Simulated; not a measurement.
## The complex V_Al-V_O in Al2O3 (R-3c) at charge +1

Aim: the structure, spin and electronic states of V_Al-V_O in Al2O3 (R-3c) with charge +1. The model is a cell of 80 host atoms with 1 Al and 1 O taken out.

Main program and level: unnamed code; plane-wave PAW DFT, PBEsol and LDA; relaxation and single points of a defect supercell at fixed charge in a uniform background.

This is a report of a sequence of runs, with most program output left out.

## (1) Starting point

The cell holds 78 atoms: 31 Al and 47 O. Its edges and angles: a = 10.280 Å, b = 10.280 Å, c = 10.280 Å, α = 55.3°, β = 55.3°, γ = 55.3°. It derives from Al2O3 (space group R-3c). Nearest the centre at fractional (0.526, 0.352, 0.449): O17 at 2.13 Å, O46 at 2.19 Å, O25 at 2.24 Å, Al51 at 2.24 Å, O19 at 2.24 Å, Al40 at 2.47 Å, Al52 at 2.69 Å, O15 at 2.75 Å. The cell carries charge +1.

The host's dielectric constants go in as inputs: (3.30, 3.30, 3.26) for the electrons alone, (9.72, 9.72, 11.81) with the ions, computed on the host (DFPT, PBEsol).

The cell's shortest repeat is 9.5 Å.

The total moment is held at 2 μB.

## (2) Relaxing the atoms, PBEsol

Each atom starts 0.05 Å or so off its site in a random direction. Forces are taken at one point at (¼, ¼, ¼). The cell holds 1 electron fewer than the neutral one, with a uniform background that keeps it neutral on the whole. The moment is locked at 2 μB to get this spin state; other moments, where tried, are runs of their own.

Contents of qp1_M2.relax/input.yaml:

```yaml
crystal:
  lattice:
    - [4.77386743, 2.75619364, 8.67653806]
    - [-4.77386743, 2.75619364, 8.67653806]
    - [0.0, -5.51238729, 8.67653806]
  atoms:
    - { symbol: Al, position: [0.32396044, 0.32396044, 0.32396044] }
    - { symbol: Al, position: [0.07396044, 0.07396044, 0.07396044] }
    - { symbol: Al, position: [0.17603956, 0.17603956, 0.17603956] }
    - { symbol: O, position: [0.22207012, 0.02792988, 0.375] }
    - { symbol: O, position: [0.47207012, 0.125, 0.27792988] }
    - { symbol: O, position: [0.02792988, 0.375, 0.22207012] }
    - { symbol: O, position: [0.375, 0.22207012, 0.02792988] }
    - { symbol: O, position: [0.125, 0.27792988, 0.47207012] }
    - { symbol: O, position: [0.27792988, 0.47207012, 0.125] }
    - { symbol: Al, position: [0.32396044, 0.32396044, 0.82396044] }
    - { symbol: Al, position: [0.42603956, 0.42603956, 0.92603956] }
    - { symbol: Al, position: [0.07396044, 0.07396044, 0.57396044] }
    - { symbol: Al, position: [0.17603956, 0.17603956, 0.67603956] }
    - { symbol: O, position: [0.22207012, 0.02792988, 0.875] }
    - { symbol: O, position: [0.47207012, 0.125, 0.77792988] }
    - { symbol: O, position: [0.02792988, 0.375, 0.72207012] }
    - { symbol: O, position: [0.375, 0.22207012, 0.52792988] }
    - { symbol: O, position: [0.125, 0.27792988, 0.97207012] }
    - { symbol: O, position: [0.27792988, 0.47207012, 0.625] }
    - { symbol: Al, position: [0.32396044, 0.82396044, 0.32396044] }
    - { symbol: Al, position: [0.42603956, 0.92603956, 0.42603956] }
    - { symbol: Al, position: [0.07396044, 0.57396044, 0.07396044] }
    - { symbol: Al, position: [0.17603956, 0.67603956, 0.17603956] }
    - { symbol: O, position: [0.22207012, 0.52792988, 0.375] }
    - { symbol: O, position: [0.47207012, 0.625, 0.27792988] }
    - { symbol: O, position: [0.02792988, 0.875, 0.22207012] }
    - { symbol: O, position: [0.375, 0.72207012, 0.02792988] }
    - { symbol: O, position: [0.125, 0.77792988, 0.47207012] }
    - { symbol: O, position: [0.27792988, 0.97207012, 0.125] }
    - { symbol: Al, position: [0.32396044, 0.82396044, 0.82396044] }
    - { symbol: Al, position: [0.42603956, 0.92603956, 0.92603956] }
    - { symbol: Al, position: [0.07396044, 0.57396044, 0.57396044] }
    - { symbol: Al, position: [0.17603956, 0.67603956, 0.67603956] }
    - { symbol: O, position: [0.22207012, 0.52792988, 0.875] }
    - { symbol: O, position: [0.47207012, 0.625, 0.77792988] }
    - { symbol: O, position: [0.02792988, 0.875, 0.72207012] }
    - { symbol: O, position: [0.375, 0.72207012, 0.52792988] }
    - { symbol: O, position: [0.125, 0.77792988, 0.97207012] }
    - { symbol: O, position: [0.27792988, 0.97207012, 0.625] }
    - { symbol: Al, position: [0.82396044, 0.32396044, 0.32396044] }
    - { symbol: Al, position: [0.92603956, 0.42603956, 0.42603956] }
    - { symbol: Al, position: [0.57396044, 0.07396044, 0.07396044] }
    - { symbol: Al, position: [0.67603956, 0.17603956, 0.17603956] }
    - { symbol: O, position: [0.72207012, 0.02792988, 0.375] }
    - { symbol: O, position: [0.97207012, 0.125, 0.27792988] }
    - { symbol: O, position: [0.52792988, 0.375, 0.22207012] }
    - { symbol: O, position: [0.875, 0.22207012, 0.02792988] }
    - { symbol: O, position: [0.77792988, 0.47207012, 0.125] }
    - { symbol: Al, position: [0.82396044, 0.32396044, 0.82396044] }
    - { symbol: Al, position: [0.92603956, 0.42603956, 0.92603956] }
    - { symbol: Al, position: [0.57396044, 0.07396044, 0.57396044] }
    - { symbol: Al, position: [0.67603956, 0.17603956, 0.67603956] }
    - { symbol: O, position: [0.72207012, 0.02792988, 0.875] }
    - { symbol: O, position: [0.97207012, 0.125, 0.77792988] }
    - { symbol: O, position: [0.52792988, 0.375, 0.72207012] }
    - { symbol: O, position: [0.875, 0.22207012, 0.52792988] }
    - { symbol: O, position: [0.625, 0.27792988, 0.97207012] }
    - { symbol: O, position: [0.77792988, 0.47207012, 0.625] }
    - { symbol: Al, position: [0.82396044, 0.82396044, 0.32396044] }
    - { symbol: Al, position: [0.92603956, 0.92603956, 0.42603956] }
    - { symbol: Al, position: [0.57396044, 0.57396044, 0.07396044] }
    - { symbol: Al, position: [0.67603956, 0.67603956, 0.17603956] }
    - { symbol: O, position: [0.72207012, 0.52792988, 0.375] }
    - { symbol: O, position: [0.97207012, 0.625, 0.27792988] }
    - { symbol: O, position: [0.52792988, 0.875, 0.22207012] }
    - { symbol: O, position: [0.875, 0.72207012, 0.02792988] }
    - { symbol: O, position: [0.625, 0.77792988, 0.47207012] }
    - { symbol: O, position: [0.77792988, 0.97207012, 0.125] }
    - { symbol: Al, position: [0.82396044, 0.82396044, 0.82396044] }
    - { symbol: Al, position: [0.92603956, 0.92603956, 0.92603956] }
    - { symbol: Al, position: [0.57396044, 0.57396044, 0.57396044] }
    - { symbol: Al, position: [0.67603956, 0.67603956, 0.67603956] }
    - { symbol: O, position: [0.72207012, 0.52792988, 0.875] }
    - { symbol: O, position: [0.97207012, 0.625, 0.77792988] }
    - { symbol: O, position: [0.52792988, 0.875, 0.72207012] }
    - { symbol: O, position: [0.875, 0.72207012, 0.52792988] }
    - { symbol: O, position: [0.625, 0.77792988, 0.97207012] }
    - { symbol: O, position: [0.77792988, 0.97207012, 0.625] }
  host:
    repeats: [2, 2, 2]
    atoms:
      - { symbol: Al, position: [0.64792089, 0.64792089, 0.64792089] }
      - { symbol: Al, position: [0.85207911, 0.85207911, 0.85207911] }
      # ... 8 more atoms of the perfect host
total_charge: 1
basis:
  ecutwfc: 420
  xc_grid: 2
hamiltonian:
  xc: pbesol
kpoints:
  mp_grid: { grid: [1, 1, 1], shift: [0.25, 0.25, 0.25] }
magnetization:
  spin_polarized: true
  initial_magnetization: 2
  spin_locking: { lock_magnetization: hard }
scf:
  occupations: { method: fixed }
  max_iter: 60
output:
  forces: true
  charged_corrections:
    epsilon: [3.3, 3.3, 3.26]
    static_epsilon: [9.72, 9.72, 11.81]
    defect_position: [0.525524, 0.35206, 0.448988]
relax:
  f_tol: 0.02
  max_steps: 80
  random_displacement: { amplitude: 0.05, seed: 653 }
checkpoint:
  write: "../qp1_M2.relax.run"
  compress: false
  write_wavefunctions: true
  write_every: 100000
```

Launch:

```console
dft run input.yaml --threads 4 --pin off --max-ram 6594MiB --backend cpu --events-out ev --progress --plain --runs-dir out
```

Wall time 3 min (4 threads of Arm Neoverse V2, shared host); peak memory 2.2 GiB; 12 min of CPU time.

Relaxation path:

| step | energy less that of the first step (eV) | largest force component (eV/Å) |
| --- | --- | --- |
| 1 | 0.0000 | 3.0789 |
| 2 | -2.8308 | 1.7888 |
| 3 | -4.2926 | 0.4142 |
| 4 | -4.3468 | 0.4124 |
| 5 | -4.4020 | 0.0648 |
| 6 | -4.4038 | 0.0247 |
| 7 | -4.4041 | 0.0184 |

The atoms that moved most (Å, from the sites as typed, ahead of the random displacement, the mean shift of all atoms taken out):

| atom | dx | dy | dz | length |
| --- | --- | --- | --- | --- |
| Al40 | 0.082 | 0.204 | 0.137 | 0.259 |
| Al51 | -0.005 | -0.112 | -0.142 | 0.181 |
| O25 | -0.080 | 0.154 | 0.022 | 0.174 |
| Al52 | 0.062 | -0.113 | 0.107 | 0.168 |
| O19 | -0.119 | -0.106 | 0.016 | 0.160 |
| Al1 | 0.023 | -0.002 | 0.150 | 0.152 |
| O24 | -0.092 | -0.016 | -0.116 | 0.149 |
| O17 | 0.070 | -0.071 | -0.098 | 0.140 |

The largest force component ends at 0.0184 eV/Å, within the tolerance of 0.02 eV/Å. The energy fell by 4.40 eV, counted from the randomly displaced start.

Neighbours of the ideal centre at the end:

| atom | distance (Å) |
| --- | --- |
| O17 | 2.253 |
| O46 | 2.281 |
| Al51 | 2.362 |
| O19 | 2.400 |
| O25 | 2.402 |
| O15 | 2.657 |
| Al40 | 2.700 |
| Al52 | 2.848 |
| O55 | 2.858 |
| O48 | 2.895 |
| O63 | 2.908 |

## (3) Levels and charges at this geometry

This run also reports how far each state near the gap is spread, and the spin density at the nuclei.

Contents of qp1_M2.point/input.yaml:

```yaml
crystal:
  checkpoint: "../qp1_M2.relax.run"
  host: checkpoint
total_charge: 1
basis:
  ecutwfc: 420
  xc_grid: 2
hamiltonian:
  xc: pbesol
kpoints:
  mp_grid: { grid: [1, 1, 1], shift: [0.25, 0.25, 0.25] }
magnetization:
  spin_polarized: true
  initial_magnetization: 2
  spin_locking: { lock_magnetization: hard }
scf:
  occupations: { method: fixed }
  max_iter: 60
output:
  forces: true
  eigenvalues: true
  charged_corrections:
    epsilon: [3.3, 3.3, 3.26]
    static_epsilon: [9.72, 9.72, 11.81]
    defect_position: [0.525524, 0.35206, 0.448988]
  eigenstates: { localisation: true }
  populations: true
  efg: {}
checkpoint:
  read: "../qp1_M2.relax.run"
  write: "../qp1_M2.point.run"
  compress: false
  write_wavefunctions: false
  write_every: 100000
```

Run time: 25 s. Hardware: 4 threads; peak memory 2 GiB; 96 s of CPU time.

From eigenstates.tsv, first k-point; energies on the run's zero. The participation number counts the atoms that a state is spread over, of 78; bands count from 0.

| spin | band | energy (eV) | occupation | participation | largest share on | share |
| --- | --- | --- | --- | --- | --- | --- |
| down | 180 | 6.926 | 1.00 | 30.7 | O65 | 0.07 |
| down | 181 | 7.014 | 1.00 | 34.0 | O5 | 0.07 |
| down | 182 | 7.054 | 1.00 | 26.0 | O9 | 0.13 |
| down | 183 | 7.144 | 1.00 | 16.9 | O25 | 0.14 |
| down | 184 | 7.404 | 1.00 | 8.3 | O17 | 0.30 |
| down | 185 | 7.454 | 1.00 | 8.2 | O46 | 0.26 |
| down | 186 | 7.479 | 0.00 | 8.8 | O24 | 0.28 |
| down | 187 | 7.687 | 0.00 | 6.1 | O25 | 0.29 |
| down | 188 | 11.665 | 0.00 | 10.3 | Al40 | 0.23 |
| down | 189 | 13.824 | 0.00 | 71.8 | Al40 | 0.03 |
| down | 190 | 14.955 | 0.00 | 37.4 | Al51 | 0.09 |
| up | 182 | 6.912 | 1.00 | 29.6 | O65 | 0.07 |
| up | 183 | 6.967 | 1.00 | 24.4 | O9 | 0.11 |
| up | 184 | 7.035 | 1.00 | 38.5 | O5 | 0.06 |
| up | 185 | 7.064 | 1.00 | 28.0 | O9 | 0.11 |
| up | 186 | 7.166 | 1.00 | 10.5 | O46 | 0.20 |
| up | 187 | 7.235 | 1.00 | 7.5 | O17 | 0.29 |
| up | 188 | 11.656 | 0.00 | 10.4 | Al40 | 0.23 |
| up | 189 | 13.805 | 0.00 | 71.9 | Al40 | 0.03 |
| up | 190 | 14.937 | 0.00 | 39.2 | Al51 | 0.09 |
| up | 191 | 15.202 | 0.00 | 17.9 | Al40 | 0.16 |
| up | 192 | 15.763 | 0.00 | 26.8 | Al52 | 0.12 |

Under PBEsol at one point at (¼, ¼, ¼), the highest filled state is spin down, spread over 8 of 78 atoms, and the lowest empty one, 0.03 eV above it, is spin down, spread over 9 of 78 atoms.

Löwdin populations of the atoms near the centre, and their excess over far atoms of the same element, which can also hold differences between inequivalent host sites (the log counts sites from 0):

| atom | distance from the centre (Å) | electrons | excess |
| --- | --- | --- | --- |
| O17 | 2.25 | 6.749 | -0.022 |
| O46 | 2.28 | 6.738 | -0.032 |
| Al51 | 2.36 | 1.677 | -0.047 |
| O19 | 2.40 | 6.632 | -0.138 |
| O25 | 2.40 | 6.626 | -0.144 |
| O15 | 2.66 | 6.761 | -0.009 |
| Al40 | 2.70 | 1.684 | -0.040 |
| Al52 | 2.85 | 1.696 | -0.029 |

The largest moments in the atoms' spheres: O25 0.33, O19 0.32, O24 0.26, O46 0.14, O17 0.10, O77 0.10 μB.

Contact couplings A = (2/3) μ0 ge μB gN μN ρs / (2S h), for each element's most abundant magnetic isotope:

| atom | isotope | distance from the centre (Å) | contact spin density (e/Å³) | A (MHz) |
| --- | --- | --- | --- | --- |
| O19 | 17O | 2.40 | 0.259 | -11.6 |
| O25 | 17O | 2.40 | 0.230 | -10.3 |
| Al32 | 27Al | 3.54 | -0.111 | -9.6 |
| Al61 | 27Al | 2.97 | -0.0968 | -8.4 |
| Al62 | 27Al | 3.43 | -0.0836 | -7.2 |
| Al1 | 27Al | 3.04 | -0.0829 | -7.2 |
| Al20 | 27Al | 3.75 | -0.0774 | -6.7 |
| Al23 | 27Al | 4.40 | -0.0773 | -6.7 |
| Al33 | 27Al | 3.90 | -0.0764 | -6.6 |
| O24 | 17O | 3.03 | 0.130 | -5.9 |

## (4) Single point, LDA

LDA on the same structure is run to see how far the result rests on the functional, though not on the errors that semilocal functionals share.

Contents of qp1_M2.lda/input.yaml:

```yaml
crystal:
  checkpoint: "../qp1_M2.relax.run"
  host: checkpoint
total_charge: 1
basis:
  ecutwfc: 420
  xc_grid: 2
hamiltonian:
  xc: lda
kpoints:
  mp_grid: { grid: [1, 1, 1], shift: [0.25, 0.25, 0.25] }
magnetization:
  spin_polarized: true
  initial_magnetization: 2
  spin_locking: { lock_magnetization: hard }
scf:
  occupations: { method: fermi_dirac, width: 0.01 }
  max_iter: 60
output:
  forces: true
  eigenvalues: true
  charged_corrections:
    epsilon: [3.3, 3.3, 3.26]
    static_epsilon: [9.72, 9.72, 11.81]
    defect_position: [0.525524, 0.35206, 0.448988]
checkpoint:
  write: "../qp1_M2.lda.run"
  compress: false
  write_wavefunctions: false
  write_every: 100000
```

Wall time 42 s (4 threads); peak memory 2 GiB.

Under LDA at one point at (¼, ¼, ¼) the largest force component on this structure is 0.21 eV/Å, so it isn't at rest in these settings. Filled and empty levels lie 0.03 eV apart, against 0.03 eV under PBEsol at the same k-points.

The largest moments in the atoms' spheres: O25 0.32, O19 0.31, O24 0.25, O46 0.14, O17 0.11, O77 0.09 μB.

From the caveats of place-levels on the PBEsol run of this state at one point at (¼, ¼, ¼), each cut to its opening words:

- charge +1 (2 μB): how wide its charge is, is not read beside other atoms or cores, and a band state would take no correction
- charge +1 (2 μB): its displacements don't fall off away from the defect: farther atoms stand 0.029 Å off the host's places

## (5) Results

| Item | Value |
| --- | --- |
| charge | +1 |
| total moment | 2.00 μB, locked in the input |
| energy gained in the first finished relaxation of this state as set up | 4.40 eV, from the randomly displaced start |
| largest displacement from the ideal sites (PBEsol) | 0.26 Å |
| atoms nearest to the centre (PBEsol) | O 2.25, O 2.28, Al 2.36, O 2.40, O 2.40, O 2.66, Al 2.70 Å |
| correction by place-levels, image charge and alignment (PBEsol) | -0.26 eV |
| highest filled state at the first k-point | spin down, spread over 8 of 78 atoms |
| lowest empty state at the first k-point | 0.03 eV above it, spin down, spread over 9 of 78 atoms |
| largest moment in an atom's sphere | 0.33 μB on O25; 1 other comes within a tenth of that |
| largest contact hyperfine coupling | -11.6 MHz (17O, O19) |
| largest moment in an atom's sphere | 0.32 μB on O25; 1 other comes within a tenth of that |

What this shows: At charge +1 the cell relaxes by 4.40 eV from its start (a figure that depends in part on that start) in its first finished relaxation; after the last one (PBEsol) atoms stand up to 0.26 Å from the ideal sites; at the first k-point the highest filled state is spread over 8 of 78 atoms and the lowest empty one lies 0.03 eV above it. place-levels (PBEsol) holds charge +1 at 2 μB (lowest) and 0 μB (0.15 eV over the lowest), and puts (+1/0) at 0.26 eV above the valence top, with a gap of 6.03 eV. The energy fell by 4.404 eV from the randomly displaced start; against the sites as typed, Al40 ends farthest off, by 0.26 Å, once the mean shift is taken out. Limits: one k-point off the zone centre stands for the whole zone; PBEsol makes the gap too small and tends to spread out bound carriers.

[Logs are printed without paths, hosts, clocks, repeated set-up lines and the standing remarks that a program may print on its own settings, such as how far it seeks lower states.]

[Hosts, paths, dates, database ids (printed as entryN), source tags and the programs' standing remarks are cut or masked in the printed files.]

[A defect's name tells the site on which it was built; relaxed atoms can leave that site.]

[For some hosts the program warned that the k-mesh of the response run may be too coarse for force constants and the static dielectric constant; such warnings are not shown here.]
